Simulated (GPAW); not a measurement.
## Dielectric function and optical constants of BN (Qingsongite)

It takes space group F-43m (No. 216, cubic). The conventional cell has a = 3.615 Å, b = 3.615 Å, c = 3.615 Å, α = 90.00°, β = 90.00°, γ = 90.00°. N has 4 B at 1.57 Å nearest. Nearest to B lie 4 N at 1.57 Å. Farther neighbours and most contacts between anions are not listed.

```
N B
1.0
     0.00000    1.80750    1.80750
     1.80750    0.00000    1.80750
     1.80750    1.80750    0.00000
N B
1 1
Direct
  0.75000 0.75000 0.75000
  0.00000 0.00000 0.00000
```

```yaml
method: DFT, LDA, plane-wave PAW (GPAW data sets), scalar-relativistic, RPA, optical limit (and 2 further levels or steps)
program: GPAW 26.7.0
settings_of_one_run: response mesh 24×24×24, line width 0.15 eV, local field cutoff 50 eV, cutoff 500 eV, RPA kernel
cost: 3 runs, 32 s in all on 1 thread of Intel Xeon 6975P-C (Granite Rapids), shared host (the runs of this entry)
notes: Excitons and phonon-assisted transitions are missing; LDA gaps are as a rule too small, which pulls the onset down and ε∞ up. Distinct maxima of Im ε, read by a parabola through the highest points, lie at 11.99 eV (14) and 14.49 eV (6.5).
electronic_dielectric_constant_eps_infinity_mean_over_x_y_and_z_by_symmetry_where_fewer_were_run_rpa: 4.58
main_peak_of_im_epsilon_first_axis: 12.0 eV
```

At this level (LDA, RPA) BN has ε∞ = 4.58 and n = 2.14 at 1550 nm, and Im ε peaks at 12.0 eV. On the mesh the gap is 4.29 eV and the least direct gap 8.66 eV, so on this mesh the band edges lie at different points.

[Machine, clock and banner lines and Python warnings are left out of the logs.]

[Logs are printed without paths, hosts, clocks, repeated set-up lines and the standing remarks that a program may print on its own settings, such as how far it seeks lower states.]

[Hosts, paths, dates, database ids (printed as entryN), source tags and the programs' standing remarks are cut or masked in the printed files.]
